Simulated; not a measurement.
# Collinear magnetic orders of MnGa, part 2 of 2

A self-consistent run ends on one state, which hangs on the start. Several orders of MnGa are therefore started and their energies compared.

Plane-wave spin-polarised DFT; first run at LDA; each input names its own settings.

So far, largest site moment (μB): step 2 (order 1, typed as ferro +) 1.84; step 3 (run 2 (antiferro q=(0,1/2,1/2) +−)) 1.83.

In doubt: warnings of the run leave room for a lower electronic state (steps 4, 5), so energies may not be the lowest and differences between runs may mislead.

## 4. Start 3: antiferro q=(0,0,1/2) +−

Level of this step: LDA; plane-wave spin-polarised DFT, collinear, default PAW files, self-consistent single point.

A self-consistent run from these starting moments shows which magnetic state they lead to.

This order needs a doubled cell of 4 atoms.

This run holds the same structure in another cell (b 5.495 → 2.747 Å, c 4.951 → 8.238 Å, α 56.3 → 90.0°, β 106.1 → 90.0°).

File input.yaml:

```yaml
crystal:
  lattice:
    - [2.7474042958, 0.0, 0.0]
    - [-1.3737021479, 2.3793219146, 0.0]
    - [0.0, 0.0, 8.237676]
  atoms:
    - { symbol: Mn, position: [0.0, 0.0, 0.0], spin: 3.5 }
    - { symbol: Mn, position: [0.0, 0.0, 0.5], spin: -3.5 }
    - { symbol: Ga, position: [0.33333333, 0.66666667, 0.25] }
    - { symbol: Ga, position: [0.33333333, 0.66666667, 0.75] }
magnetization:
  spin_polarized: true
kpoints:
  mp_grid: { grid: [16, 16, 5] }
hamiltonian:
  xc: lda
scf:
  occupations: { method: fermi_dirac, width: 0.1 }
checkpoint:
  write: ground.run
  compress: false
  write_wavefunctions: false
  write_every: 100000
```

Run with:

```console
dft run input.yaml --threads 2 --pin off --max-ram 5120MiB --backend cpu --events-out ev --progress --plain --runs-dir out
```

Numbers of over 12 decimals in the logs are rounded to 6 here.

The log of the run:

```text
[...]
Crystal: 4 atoms, lattice volume = 53.849 Å³
Basis set: ecut = 420 eV, 1053 PW (Γ)
Bands: 38, of which v1, the nominal top of the filled ones, is band 28 counted from 1 (27 counted from 0)
Symmetry: 12 space group operations
[...]
k-points: 90 of 1280 (time reversal used)
[...]
Starting moments: Σ|m| = 7 μB on 2 of 4 sites
[...]
Absolute magnetization: 4.0593 μB (∫|ρ↑−ρ↓|, with the PAW one-centre terms)
[...]
Per-site moments (μB) at R_I (Å): [(1.889361, 1.072284), (-1.889361, 1.072284), (5.406836120967403e-17, 1.072284), (-7.81069500779834e-17, 1.072284)]
Free energy (F): -15096.395842 eV
[...]
Internal energy: -15096.269273 eV  (E = F + TS)
E sigma→0 (E₀):  -15096.332558 eV
Entropy (-TS):   -0.126569 eV (-31.642 meV/atom)
Fermi energy:    14.683671 eV
[...]
[key lines of the parts left out:]
SCF converged after 13 iterations
Magnetization: 0.0000 μB (28.0000 up, 28.0000 down)
```

It took 16 s on 2 threads of Arm Neoverse V1, shared host; peak memory 0.48 GiB; 32 s of CPU time.

Site moment by atom:

```tsv
atom	site moment (μB)
Mn1	1.89
Mn2	-1.89
Ga3	0.00
Ga4	0.00
```

The run ends antiferromagnetic, with moments up to 1.89 μB, 4.82 meV an atom above the first run in free energy.

## 5. Start 4: antiferro q=(0,1/2,0) +−

The density is converged from the given moments; the state reached depends on that start.

This order needs a doubled cell of 4 atoms.

This run holds the same structure in another cell (b 2.747 → 5.495 Å, c 8.238 → 4.119 Å).

input.yaml, the sections that differ from step 4:

```yaml
crystal:
  lattice:
    - [2.7474042958, 0.0, 0.0]
    - [-2.7474042958, 4.7586438292, 0.0]
    - [0.0, 0.0, 4.118838]
  atoms:
    - { symbol: Mn, position: [0.0, 0.0, 0.0], spin: 3.5 }
    - { symbol: Mn, position: [0.0, 0.5, 0.0], spin: -3.5 }
    - { symbol: Ga, position: [0.33333333, 0.333333335, 0.5] }
    - { symbol: Ga, position: [0.33333333, 0.833333335, 0.5] }
kpoints:
  mp_grid: { grid: [16, 8, 10] }
# magnetization, hamiltonian, scf, checkpoint: as in step 4
```

The log of the run:

```text
[...]
Crystal: 4 atoms, lattice volume = 53.849 Å³
Basis set: ecut = 420 eV, 1051 PW (Γ)
Bands: 38, of which v1, the nominal top of the filled ones, is band 28 counted from 1 (27 counted from 0)
Symmetry: 4 space group operations
[...]
k-points: 246 of 1280 (time reversal used)
[...]
Starting moments: Σ|m| = 7 μB on 2 of 4 sites
[...]
Absolute magnetization: 4.4648 μB (∫|ρ↑−ρ↓|, with the PAW one-centre terms)
[...]
Per-site moments (μB) at R_I (Å): [(2.053108, 1.072284), (-2.053108, 1.072284), (0.024357, 1.072284), (-0.024357, 1.072284)]
Free energy (F): -15096.384179 eV
[...]
Internal energy: -15096.246317 eV  (E = F + TS)
E sigma→0 (E₀):  -15096.315248 eV
Entropy (-TS):   -0.137862 eV (-34.465 meV/atom)
Fermi energy:    14.841905 eV
[...]
[key lines of the parts left out:]
SCF converged after 13 iterations
Magnetization: 0.0000 μB (28.0000 up, 28.0000 down)
```

Elapsed: 45 s, on 2 threads; peak memory 0.79 GiB.

The run ends antiferromagnetic, with moments up to 2.05 μB, 7.74 meV an atom above the first run in free energy.

## 6. The states side by side

Lowest of the starts tried; no proof of the ground state. Ranking, by row:

```tsv
typed order	final state	order kept	energy over the lowest (meV an atom)	energy (meV a magnetic atom)	largest moment (μB)	net moment (μB a cell)	atoms
ferro +	ferromagnetic	yes	0	0	1.836	1.782	2
antiferro q=(0,0,1/2) +-	antiferromagnetic	yes	4.821	9.642	1.889	0	4
antiferro q=(0,1/2,0) +-	antiferromagnetic	yes	7.737	15.47	2.053	0	4
antiferro q=(0,1/2,1/2) +-	antiferromagnetic	yes	24.41	48.81	1.833	0	4
```

## 7. Against a Heisenberg model

Couplings from a run on the lowest state (constrained moments), the nearest shells, then any above a tenth of the largest J:

```tsv
pair	distance (Å)	mean J (meV)	range within the shell (meV)
Mn–Mn	2.75	-5.98	0
Mn–Mn	4.12	4.88	0
Mn–Mn	4.76	-2.31	0
Mn–Mn	4.95	-0.683	0
Mn–Mn	5.49	1.26	0
Mn–Mn	6.29	0.626	0
Mn–Mn	6.87	-0.789	0
Mn–Mn	7.27	0.857	0
Mn–Mn	8.24	0.349	1.7
```

With E = −Σ J e·e over ordered pairs, summed pair by pair out to 11.74 Å, the orders cost (meV a magnetic atom):

```tsv
typed order	self-consistent	from the couplings
ferro +	0.0	0.0
antiferro q=(0,0,1/2) +-	9.6	-0.9
antiferro q=(0,1/2,0) +-	15.5	-48.1
antiferro q=(0,1/2,1/2) +-	48.8	-46.8
```

## 8. What came out

| Item | Value |
| --- | --- |
| lowest state found | ferromagnetic (typed ferro +) |
| largest site moment in that state | 1.84 μB |
| net moment a cell in that state | 1.78 μB |
| next state | antiferromagnetic, 9.64 meV a magnetic atom higher |

What this shows: Of the runs that finished, the ferromagnetic state from the start «ferro +» lies lowest, with moments up to 1.84 μB, 9.6 meV a magnetic atom below the next, an antiferromagnetic state. A coupling run on the lowest state with moments reads a negative rotation (-53 meV a cell at q = (0.06, 0.38, 0.20) of its cell, a point of a coarse mesh), so another order, collinear or not, may lie lower; for orders in the ranking the self-consistent energies outweigh this reading. The couplings rank the orders otherwise than the self-consistent runs; why was not tested. These are free energies at a smearing of 0.1 eV; extrapolated to zero width the step to the next state is 14.8 meV a magnetic atom.

To bear in mind: The k meshes of the cells are not all equivalent, which blurs small differences. Only free energies at a smearing of 0.1 eV are compared; with states at the Fermi level the differences shift at zero width. Only 4 distinct collinear end states were compared; further patterns, canted and longer-period orders are not in the ranking. The cell is a computed entry of a database, at its computed volume; whether it is the phase that this substance takes at low temperature was not checked, so the results belong to this structure alone.

[Logs and program files are shortened in this print: banners, set-up blocks, solver, clock and traceback lines can be left out without a mark of their own.]

[Logs are printed without paths, hosts, clocks, repeated set-up lines and the standing remarks that a program may print on its own settings, such as how far it seeks lower states.]

[Hosts, paths, dates, database ids (printed as entryN), source tags and the programs' standing remarks are cut or masked in the printed files.]

[Where a cell is said to come from a database of computed structures, the database is the Materials Project.]
